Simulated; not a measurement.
# Be (P6_3/mmc, 2 atoms in the cell): mode 4 E2g against volume, fitted and tested on a withheld row

System: Be (P6_3/mmc, 2 atoms in the cell), 2 Be in the cell. From the study “Be (P6_3/mmc, 2 atoms in the cell): zone-centre modes under pressure”.

Method: DFT LDA, scalar-relativistic, plane waves, PAW; PAW set soft_1. Settings shared by all rows: cutoff 420 eV. These are harmonic frequencies at zero temperature: anharmonic shifts, linewidths and thermal expansion are left out. The PAW files were made for PBE; the program adapts parts of them to the functional of the run, but their partial waves stay those of PBE, an approximation that was not tested in this session. Only the zone centre was solved, so an instability at another wavevector cannot show here.

Each mode is tracked from rest by its pattern, and modes that stay within 0.3 cm⁻¹ of each other stand once; shape and atoms are relaxed in each cell where symmetry leaves them free; all runs use 24×24×12 k points and Methfessel-Paxton smearing of 0.2 eV.

Results; the value marked ? is withheld:

| volume (Å³/atom) | mode 4 E2g (cm⁻¹) |
| --- | --- |
| 6.7918 | 517.93 |
| 6.9427 | 509.54 |
| 7.0936 | 501.40 |
| 7.2446 | ? |
| 7.3955 | 485.78 |
| 7.471 | 482.00 |
| 7.5464 | 478.27 |
| 7.6974 | 470.94 |
| 7.8483 | 463.79 |
| 7.9992 | 456.79 |

Q: What mode 4 E2g should the row at volume = 7.2446 Å³/atom hold? Fit a suitable law to the other rows.

**Law.** A mode obeys ln ω = const − γ ln V where its Grüneisen parameter γ is constant; over this range γ drifts, so a cubic in u = ln(V/7.471) is fitted. In symbols, ln ω = c0 + c1 u + c2 u² + c3 u³, with mode 4 E2g in cm⁻¹.

**Fit.** Least squares on 9 rows gives c0 = 6.17794, c1 = -0.77156, c2 = -0.20726 and c3 = -0.22733.

| volume (Å³/atom) | ln ω | computed | fit | computed − fit |
| --- | --- | --- | --- | --- |
| 6.7918 | 6.2498 | 517.93 | 517.906 | 0.024 |
| 6.9427 | 6.2335 | 509.54 | 509.536 | 0.004 |
| 7.0936 | 6.2174 | 501.40 | 501.403 | -0.003 |
| 7.3955 | 6.1858 | 485.78 | 485.780 | 0.000 |
| 7.471 | 6.1779 | 482.00 | 481.998 | 0.002 |
| 7.5464 | 6.1702 | 478.27 | 478.268 | 0.002 |
| 7.6974 | 6.1547 | 470.94 | 470.933 | 0.007 |
| 7.8483 | 6.1394 | 463.79 | 463.774 | 0.016 |
| 7.9992 | 6.1242 | 456.79 | 456.776 | 0.014 |

At u = 0 the slope gives γ = −c1 = 0.772, and γ changes by −2 c2 = 0.415 per unit of ln V.

**Prediction.** At volume = 7.2446 Å³/atom, the fit gives ln ω = 6.2015, so the law predicts 493.485 cm⁻¹. The computed value is 493.48 cm⁻¹, within one unit of its last digit of the prediction. The row lies between fitted rows, so this is an interpolation.

Wall times in the study that this comes from, which may hold more runs than are used here (LDA, Be, 2 atoms, cutoff 420 eV), all on 4 threads of Arm Neoverse V2, shared host:

| run | k-mesh | runs | wall time |
| --- | --- | --- | --- |
| cell relaxation | 9×9×6 | 1 | 0.68 s |
| cell relaxation | 21×21×12 | 1 | 2.5 s |
| cell relaxation | 24×24×12 | 10 | 2.6 to 2.8 s each |
| DFPT phonons | 24×24×12 | 10 | 4.5 to 5.1 s each |

[Hosts, paths, dates, database ids (printed as entryN), source tags and the programs' standing remarks are cut or masked in the printed files.]
